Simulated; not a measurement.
**SrO (Fm-3m): V_O, q = +2**

Aim: the structure, spin and electronic states of V_O in SrO (Fm-3m) with charge +2. The model is a cell of 54 host atoms with 1 O taken out.

Method: plane-wave PAW DFT, r2SCAN; relaxation and single points of a defect supercell at fixed charge in a uniform background.

## 1. The structure

The cell holds 53 atoms: 27 Sr and 26 O. Cell: a = 10.618 Å, b = 10.618 Å, c = 10.618 Å, α = 60.0°, β = 60.0°, γ = 60.0°. It derives from SrO (space group Fm-3m). Nearest the centre at fractional (0.667, 0.667, 0.333): Sr27 at 2.50 Å, Sr31 at 2.50 Å, Sr43 at 2.50 Å, Sr33 at 2.50 Å, Sr49 at 2.50 Å, Sr45 at 2.50 Å, O36 at 3.54 Å, O48 at 3.54 Å. The cell carries charge +2.

As a file:

```xyz
53
Lattice="0.0000 7.5082 7.5082 7.5082 0.0000 7.5082 7.5082 7.5082 0.0000" Properties=species:S:1:pos:R:3 pbc="T T T"
Sr    2.5027    2.5027    2.5027
O     0.0000    0.0000    0.0000
Sr    5.0055    5.0055    2.5027
O     2.5027    2.5027    0.0000
Sr    7.5082    7.5082    2.5027
O     5.0055    5.0055    0.0000
Sr    5.0055    2.5027    5.0055
O     2.5027    0.0000    2.5027
Sr    7.5082    5.0055    5.0055
O     5.0055    2.5027    2.5027
Sr   10.0109    7.5082    5.0055
O     7.5082    5.0055    2.5027
Sr    7.5082    2.5027    7.5082
O     5.0055    0.0000    5.0055
Sr   10.0109    5.0055    7.5082
O     7.5082    2.5027    5.0055
Sr   12.5137    7.5082    7.5082
O    10.0109    5.0055    5.0055
Sr    2.5027    5.0055    5.0055
O     0.0000    2.5027    2.5027
Sr    5.0055    7.5082    5.0055
O     2.5027    5.0055    2.5027
Sr    7.5082   10.0109    5.0055
O     5.0055    7.5082    2.5027
Sr    5.0055    5.0055    7.5082
O     2.5027    2.5027    5.0055
Sr    7.5082    7.5082    7.5082
O     5.0055    5.0055    5.0055
Sr   10.0109   10.0109    7.5082
O     7.5082    7.5082    5.0055
Sr    7.5082    5.0055   10.0109
O     5.0055    2.5027    7.5082
Sr   10.0109    7.5082   10.0109
O     7.5082    5.0055    7.5082
Sr   12.5137   10.0109   10.0109
O    10.0109    7.5082    7.5082
Sr    2.5027    7.5082    7.5082
O     0.0000    5.0055    5.0055
Sr    5.0055   10.0109    7.5082
O     2.5027    7.5082    5.0055
Sr    7.5082   12.5137    7.5082
O     5.0055   10.0109    5.0055
Sr    5.0055    7.5082   10.0109
O     2.5027    5.0055    7.5082
Sr    7.5082   10.0109   10.0109
O     5.0055    7.5082    7.5082
Sr   10.0109   12.5137   10.0109
O     7.5082   10.0109    7.5082
Sr    7.5082    7.5082   12.5137
O     5.0055    5.0055   10.0109
Sr   10.0109   10.0109   12.5137
Sr   12.5137   12.5137   12.5137
O    10.0109   10.0109   10.0109
```

The host's dielectric constants go in as inputs: 3.86 for the electrons alone, 21.43 with the ions, computed on the host (DFPT, PBEsol, on the r2SCAN cell), and a cell off the functional's own equilibrium shifts the ionic part.

The relaxed host is scaled by −3.0 % along all axes; the dielectric constants are those of the unstrained host.

The cell's shortest repeat is 10.6 Å.

## 2. Relaxing the atoms, r2SCAN

Each atom starts 0.05 Å or so off its site in a random direction: a symmetric start keeps its symmetry, and would miss off-centre moves and Jahn–Teller distortions. Forces are taken at one point at (¼, ¼, ¼). The cell holds 2 electrons fewer than the neutral one, with a uniform background that keeps it neutral on the whole.

qp2.relax/input.yaml reads:

```yaml
crystal:
  lattice:
    - [0.0, 2.5027319, 2.5027319]
    - [2.5027319, 0.0, 2.5027319]
    - [2.5027319, 2.5027319, 0.0]
  atoms:
    - { symbol: Sr, position: [0.5, 0.5, 0.5] }
    - { symbol: O, position: [0.0, 0.0, 0.0] }
  supercell: [3, 3, 3]
  defects: [{ vacancy: 51 }]
total_charge: 2
basis:
  ecutwfc: 500
  xc_grid: 2
hamiltonian:
  xc: r2scan
  pseudopotentials: { kind: paw, paw: { folder: soft_1 } }
kpoints:
  mp_grid: { grid: [1, 1, 1], shift: [0.25, 0.25, 0.25] }
scf:
  occupations: { method: fixed }
  max_iter: 60
output:
  forces: true
  charged_corrections: { epsilon: 3.86, static_epsilon: 21.43 }
relax:
  f_tol: 0.02
  max_steps: 80
  random_displacement: { amplitude: 0.05, seed: 1548 }
checkpoint:
  write: "../qp2.relax.run"
  compress: false
  write_wavefunctions: true
  write_every: 100000
```

The run is started by

```console
> dft run input.yaml --threads 4 --pin off --max-ram 15073MiB --backend cpu --events-out ev --progress --plain --runs-dir out
```

Numbers of over 12 decimals in the logs are rounded to 6 here.

The program printed:

```text
[... repeated set-up lines and file paths are left out, and long positions are rounded to six places ...]
Engine: dft, aarch64-unknown-linux-gnu
Pseudopotentials: kind: paw
Pseudopotential: Sr, paw, valence charge 10, recommended cutoff 500 eV (meta_gga), soft_1/Sr.paw
Pseudopotential: O, paw, valence charge 6, recommended cutoff 500 eV (meta_gga), soft_1/O.paw
Functional definition: r2SCAN
  parameter k0 = 0.174
  parameter k1 = 0.065
  parameter a1 = 4.9479
  exchange = r2scan_x(k0 = k0, k1 = k1, a1 = a1)
  correlation = r2scan_c
Crystal: 53 atoms, lattice volume = 846.519 Å³
Basis set: ecut = 500 eV, 21595 PW (Γ), exchange–correlation on 160×160×160 points (8 copies of the dense FFT grid, shifted against one another)
Bands: 265, of which v1, the nominal top of the filled ones, is band 212 counted from 1 (211 counted from 0)
Symmetry: 1 space group operations
k-points: 1
Non-local potential: Sr, projectors of the file, l = 0: 3, l = 1: 2, l = 2: 2
Non-local potential: O, projectors of the file, l = 0: 2, l = 1: 2, l = 2: 1
PAW form: soft (Blöchl's): semilocal exchange-correlation on the pseudo side does not see the compensation charge
PAW frozen core: Sr, regenerated for the run's functional (the file was generated under x = pbe(κ = 0.804, μ = 0.219515), c = pbe(β = 0.066725))
PAW frozen core: O, regenerated for the run's functional (the file was generated under x = pbe(κ = 0.804, μ = 0.219515), c = pbe(β = 0.066725))
PAW one-centre angular grid: Sr, 302 points (default); XC on 160 Gauss nodes
PAW one-centre angular grid: O, 302 points (default); XC on 160 Gauss nodes
Initial density: superposition of atomic densities (chi_scale 0.1, normalization cell, long waves kept (reshape's long-wave potential 0.30 eV rms))
Initial wavefunctions: pseudopotential atomic-orbital guess
Functional: x = r2scan, c = r2scan; τ floored in thin density (d = 2e-4 eV/Å³)
SCF iter   1: F=—  HF=-110874.441694 eV  |F-HF|=—  |Δ(HF+E_count)|=         —  Δρ=6.60e-2  dr2=3.09e1  dr2_τ=2.10e0  ethr=3.10e-3  ⟨swp⟩=14.0  Hψ=1754  notcnv=0  defer=51
preconditioner: auto → Resta (q_TF=auto, 2.431 Å⁻¹)  ε∞=3.2  [insulator: Δε(μ)=1.136 eV  Ē_g=16.396 eV  n_scr=180 (ndim 8)  ℏωp=24.5 eV  f_vac=0.000  ε∞_Penn≈3.2]
SCF iter   2: F=—  HF=-110875.199297 eV  |F-HF|=—  |Δ(HF+E_count)|=   7.58e-1  Δρ=2.87e-2  dr2=9.42e0  dr2_τ=8.10e-1  ethr=3.10e-3  ⟨swp⟩=3.0  Hψ=447  notcnv=0  defer=51
SCF iter   3: F=—  HF=-110875.363107 eV  |F-HF|=—  |Δ(HF+E_count)|=   1.64e-1  Δρ=1.63e-2  dr2=2.28e0  dr2_τ=1.61e-1  ethr=2.22e-3  ⟨swp⟩=3.0  Hψ=304  notcnv=0  defer=50
SCF iter   4: F=—  HF=-110875.923221 eV  |F-HF|=—  |Δ(HF+E_count)|=   5.60e-1  Δρ=3.67e-3  dr2=8.66e-2  dr2_τ=9.33e-3  ethr=5.37e-4  ⟨swp⟩=6.0  Hψ=391  notcnv=0  defer=51
SCF iter   5: F=—  HF=-110875.959498 eV  |F-HF|=—  |Δ(HF+E_count)|=   3.63e-2  Δρ=3.12e-3  dr2=6.99e-2  dr2_τ=7.72e-3  ethr=2.04e-5  ⟨swp⟩=6.0  Hψ=423  notcnv=0  defer=51
SCF iter   6: F=—  HF=-110875.946267 eV  |F-HF|=—  |Δ(HF+E_count)|=   1.32e-2  Δρ=5.24e-4  dr2=2.01e-3  dr2_τ=2.26e-4  ethr=1.65e-5  ⟨swp⟩=3.0  Hψ=457  notcnv=0  defer=51
SCF iter   7: F=—  HF=-110875.949147 eV  |F-HF|=—  |Δ(HF+E_count)|=   2.88e-3  Δρ=1.70e-4  dr2=2.33e-4  dr2_τ=2.95e-5  ethr=4.75e-7  ⟨swp⟩=3.0  Hψ=391  notcnv=0  defer=51
SCF iter   8: F=—  HF=-110875.949182 eV  |F-HF|=—  |Δ(HF+E_count)|=   3.57e-5  Δρ=1.33e-4  dr2=1.35e-4  dr2_τ=1.46e-5  ethr=5.51e-8  ⟨swp⟩=2.0  Hψ=403  notcnv=0  defer=51
SCF iter   9: F=-110875.949160 eV  HF=-110875.949161 eV  |F-HF|=1.50e-6  |Δ(HF+E_count)|=   2.15e-5  Δρ=2.68e-5  dr2=8.33e-6  dr2_τ=4.69e-7  ethr=2.36e-9  ⟨swp⟩=4.0  Hψ=1108  notcnv=0
SCF 1 converged in 9 iterations: F = -110875.949160 eV  dr2 = 8.33e-6
  greatest PAW one-centre occupation: 0.989 electrons in one spin orbital (limit 2), on the Sr atom at site 51 (counted from 0), in its partial waves of l = 0
relax step   1: F+E_penalty+E_count = -110875.94915952 eV  Δ(F+E_penalty+E_count) = +0.000e0 eV  max|allowed force component| = 1.985e0 eV/Å  Δτ_max = 0.0000 Å  (9 SCF iters, dr2 threshold 1.00e-5 eV, accepted)
[... the SCF cycles and remarks between the steps are left out from here to the last step ...]
relax step   2: F+E_penalty+E_count = -110877.36766351 eV  Δ(F+E_penalty+E_count) = -1.419e0 eV  max|allowed force component| = 9.819e-1 eV/Å  Δτ_max = 0.1992 Å  (7 SCF iters, dr2 threshold 1.00e-4 eV, accepted)
relax step   3: F+E_penalty+E_count = -110877.65940158 eV  Δ(F+E_penalty+E_count) = -2.917e-1 eV  max|allowed force component| = 3.144e-2 eV/Å  Δτ_max = 0.0598 Å  (6 SCF iters, dr2 threshold 6.03e-5 eV, accepted)
relax step   4: F+E_penalty+E_count = -110877.65940612 eV  Δ(F+E_penalty+E_count) = -4.536e-6 eV  max|allowed force component| = 3.113e-2 eV/Å  Δτ_max = 0.0000 Å  (4 SCF iters, accepted)
SCF iter   1: F=—  HF=-110877.657479 eV  |F-HF|=—  |Δ(HF+E_count)|=         —  Δρ=2.18e-4  dr2=2.72e-4  dr2_τ=4.23e-3  ethr=1.61e-6  ⟨swp⟩=5.0  Hψ=605  notcnv=0  defer=50
SCF iter   2: F=—  HF=-110877.657784 eV  |F-HF|=—  |Δ(HF+E_count)|=   3.05e-4  Δρ=1.00e-4  dr2=6.24e-5  dr2_τ=6.83e-6  ethr=6.41e-8  ⟨swp⟩=2.0  Hψ=496  notcnv=0  defer=50
SCF iter   3: F=—  HF=-110877.659828 eV  |F-HF|=—  |Δ(HF+E_count)|=   2.04e-3  Δρ=4.59e-5  dr2=1.41e-5  dr2_τ=2.23e-6  ethr=1.47e-8  ⟨swp⟩=2.0  Hψ=398  notcnv=0  defer=50
SCF iter   4: F=—  HF=-110877.659829 eV  |F-HF|=—  |Δ(HF+E_count)|=   8.06e-7  Δρ=1.30e-5  dr2=1.06e-6  dr2_τ=1.69e-7  ethr=3.33e-9  ⟨swp⟩=2.0  Hψ=401  notcnv=0  defer=50
SCF iter   5: F=—  HF=-110877.659830 eV  |F-HF|=—  |Δ(HF+E_count)|=   6.18e-7  Δρ=3.94e-6  dr2=1.07e-7  dr2_τ=1.55e-8  ethr=2.50e-10  ⟨swp⟩=2.0  Hψ=400  notcnv=0  defer=50
SCF iter   6: F=-110877.659830 eV  HF=-110877.659830 eV  |F-HF|=1.44e-9  |Δ(HF+E_count)|=   6.03e-8  Δρ=9.72e-7  dr2=5.16e-9  dr2_τ=5.69e-10  ethr=2.36e-11  ⟨swp⟩=4.0  Hψ=902  notcnv=0
SCF 5 converged in 6 iterations: F = -110877.659830 eV  dr2 = 5.16e-9
relax step   5: F+E_penalty+E_count = -110877.65982982 eV  Δ(F+E_penalty+E_count) = -4.237e-4 eV  max|allowed force component| = 4.910e-3 eV/Å  Δτ_max = 0.0032 Å  (6 SCF iters, accepted)
NSCF: frozen V_eff on 1 k-points
the band table was solved once a step of the walk had ended and its energy, with any forces and stress, was formed, with the checks that follow a solve (1369 applications of the Hamiltonian). They found nothing against the state; [...]
iter 1 solved again at ethr=1.26e-12 eV; its pass at ethr=3.10e-3 eV (dr2=5.34e-9 eV) is discarded
SCF iter   1: F=—  HF=-110877.659830 eV  |F-HF|=—  |Δ(HF+E_count)|=         —  Δρ=9.70e-7  dr2=5.14e-9  dr2_τ=5.67e-10  ethr=1.26e-12  ⟨swp⟩=2.0  Hψ=948  notcnv=0
SCF iter   2: F=-110877.659830 eV  HF=-110877.659830 eV  |F-HF|=9.75e-10  |Δ(HF+E_count)|=   1.59e-9  Δρ=5.22e-7  dr2=1.58e-9  dr2_τ=1.77e-10  ethr=1.21e-12  ⟨swp⟩=3.0  Hψ=557  notcnv=0
SCF 6 converged in 2 iterations: F = -110877.659830 eV  dr2 = 1.58e-9
NSCF: frozen V_eff on 1 k-points
the band table was solved once a step of the walk had ended and its energy, with any forces and stress, was formed, with the checks that follow a solve (945 applications of the Hamiltonian). They found nothing against the state; [...]
SCF converged after 2 iterations
Free energy (F): -110877.659830 eV
Harris-Foulkes:  -110877.659830 eV  (|F-HF|=9.75e-10)
Internal energy: -110877.659830 eV  (E = F + TS)
E sigma→0 (E₀):  -110877.659830 eV
Fermi energy:    8.534490 eV
--- Per-component energies (eV) ---
  E_band       = -1447.211324
  E_kinetic    = 10851.240664
  E_local      = -23103.583616  (includes V_loc(G=0)·N_el)
  E_nonlocal   = 7629.938516
  E_hartree    = 6227.989749
  E_xc         = -6367.699813
  E_vxc        = -7356.414757  (∫ρ·V_xc dr)
  E_paw        = -77502.601049  (= ΣΔE_a)
  E_vpaw       = -2341.661397  (= ΣTr[D̂ρ^β])
  E_aug_tail   = 0.006689  (compensation charges beyond the density's cutoff)
  E_vtau       = 417.283191  (kinetic-family band-sum trace: ∫τ·v_τ [+ j·A + Jᵃ·Aᵃ] dr)
  E_ewald      = -28608.177524
  E_core_change = -4.773447  (= ΣΔE_core)
  E_smearing   = -0.000000  (= −TS)
  E_closure    = -0.000000  (closes the sum)
  E_deformation_potential = 40.485821  (in the stress; not in F)
  Σ components = -110877.659830   (vs F -110877.659830, Δ=0.00e0)
--- Forces (eV/Å), atoms counted from 1 ---
  atom   1  Sr    -0.00023250    -0.00001562    -0.00077557
  atom   2  O     -0.00225989    -0.00307884     0.00099003
  [... 24 atoms left out ...]
  atom  27  Sr    -0.00099260    -0.00058293    -0.00151104
  [... 3 atoms left out ...]
  atom  31  Sr     0.00021183    -0.00125088    -0.00116034
  [... 1 atom left out ...]
  atom  33  Sr     0.00129358     0.00020401     0.00088118
  [... 2 atoms left out ...]
  atom  36  O      0.00025368     0.00004789    -0.00069878
  [... 3 atoms left out ...]
  atom  40  O      0.00036148    -0.00013927     0.00072445
  [... 2 atoms left out ...]
  atom  43  Sr    -0.00135598    -0.00033746    -0.00185203
  [... 1 atom left out ...]
  atom  45  Sr    -0.00015323     0.00152333     0.00047577
  [... 2 atoms left out ...]
  atom  48  O      0.00005223     0.00090558    -0.00118360
  atom  49  Sr     0.00002671     0.00067044     0.00085655
  [... 3 atoms left out ...]
  atom  53  O      0.00076399     0.00102552    -0.00023751
  max |Σ_I F_I| component: 1.41e-2 eV/Å
--- Charged-cell corrections in eV (Makov–Payne, q = +2.000 e, ε = 21.430) ---
  F (periodic)     = -110877.659830  (uncorrected; the corrections below are reported, never added to it)
  E_corr1          = +0.410318  (monopole, q²α_M/2εL)
  F Makov-Payne    = -110877.249512  (F + E_corr1; no measured alignment; for a localised charge, not one spread in a band: unchecked)
  no potential alignment in this run, which stands beside a crystal: run the host's input off dft write-host-input, and read the two finished runs by dft place-levels (neither reads a slab, a wire or a sheet, whose cell leaves a vacuum)
--- Band table (eV) ---
  k-point 0: bands = ["-24.7131", "-24.6697", "-24.6649", "-24.6646", [... 257 left out ...] "17.1425", "17.1426", "17.2031", "17.3071"]
--- Relaxed structure (5 steps of the walk, 5 accepted, 0 SCFs on fresh bases) ---
  F+E_penalty+E_count = -110877.65982982 eV   max|allowed force component| = 4.910e-3 eV/Å
  atoms:
    - { symbol: Sr, position: [0.166267, 0.166967, 0.168174] }
    - { symbol: O, position: [-0.000720, -4.471387224692816e-5, 0.000604] }
    [... 24 atoms left out ...]
    - { symbol: Sr, position: [0.490024, 0.490727, 0.509743] }
    [... 3 atoms left out ...]
    - { symbol: Sr, position: [0.490003, 0.843374, 0.157080] }
    [... 1 atom left out ...]
    - { symbol: Sr, position: [0.489896, 0.843263, 0.509672] }
    [... 2 atoms left out ...]
    - { symbol: O, position: [0.338699, 0.666986, 0.660972] }
    [... 3 atoms left out ...]
    - { symbol: O, position: [0.666235, -0.005594, 0.333373] }
    [... 2 atoms left out ...]
    - { symbol: Sr, position: [0.842680, 0.490710, 0.157084] }
    [... 1 atom left out ...]
    - { symbol: Sr, position: [0.842561, 0.490606, 0.509671] }
    [... 2 atoms left out ...]
    - { symbol: O, position: [0.666297, 0.339409, 0.660953] }
    - { symbol: Sr, position: [0.842540, 0.843252, 0.157025] }
    [... 3 atoms left out ...]
    - { symbol: O, position: [0.666240, 0.666945, 0.660847] }
```

Wall time 82 s (4 threads of Arm Neoverse V2, shared host); peak memory 2 GiB.

The steps of the relaxation:

```csv
step,energy less that of the first step (eV),largest force component (eV/Å)
1,0.0000,1.9847
2,-1.4185,0.9819
3,-1.7102,0.0314
4,-1.7102,0.0311
5,-1.7107,0.0049
```

The atoms that moved most (Å, from the sites as typed, ahead of the random displacement, the mean shift of all atoms taken out):

| atom | dx | dy | dz | length |
| --- | --- | --- | --- | --- |
| Sr31 | 0.001 | -0.145 | 0.001 | 0.145 |
| Sr43 | -0.144 | 0.001 | 0.001 | 0.144 |
| Sr33 | 0.144 | -0.001 | -0.001 | 0.144 |
| Sr45 | -0.001 | 0.144 | -0.001 | 0.144 |
| Sr49 | -0.001 | -0.001 | 0.144 | 0.144 |
| Sr27 | 0.001 | 0.001 | -0.144 | 0.144 |
| O34 | 0.000 | 0.045 | 0.045 | 0.063 |
| O46 | 0.044 | 0.000 | 0.045 | 0.063 |

The largest force component ends at 0.0049 eV/Å, within the tolerance of 0.02 eV/Å. The energy fell by 1.71 eV, counted from the randomly displaced start.

The atoms nearest to the centre after the run:

```
atom  distance (Å)
Sr43         2.644
Sr45         2.645
Sr49         2.646
Sr27         2.647
Sr31         2.650
Sr33         2.650
 O16         3.474
 O10         3.475
 O46         3.475
 O14         3.476
 O50         3.477
 O48         3.477
 O53         3.477
 O40         3.478
 O34         3.478
 O38         3.480
```

[end of part 1 of 2]

[Logs are printed without paths, hosts, clocks, repeated set-up lines and the standing remarks that a program may print on its own settings, such as how far it seeks lower states.]

[Hosts, paths, dates, database ids (printed as entryN), source tags and the programs' standing remarks are cut or masked in the printed files.]

[A defect's name tells the site on which it was built; relaxed atoms can leave that site.]

[For some hosts the program warned that the k-mesh of the response run may be too coarse for force constants and the static dielectric constant; such warnings are not shown here.]
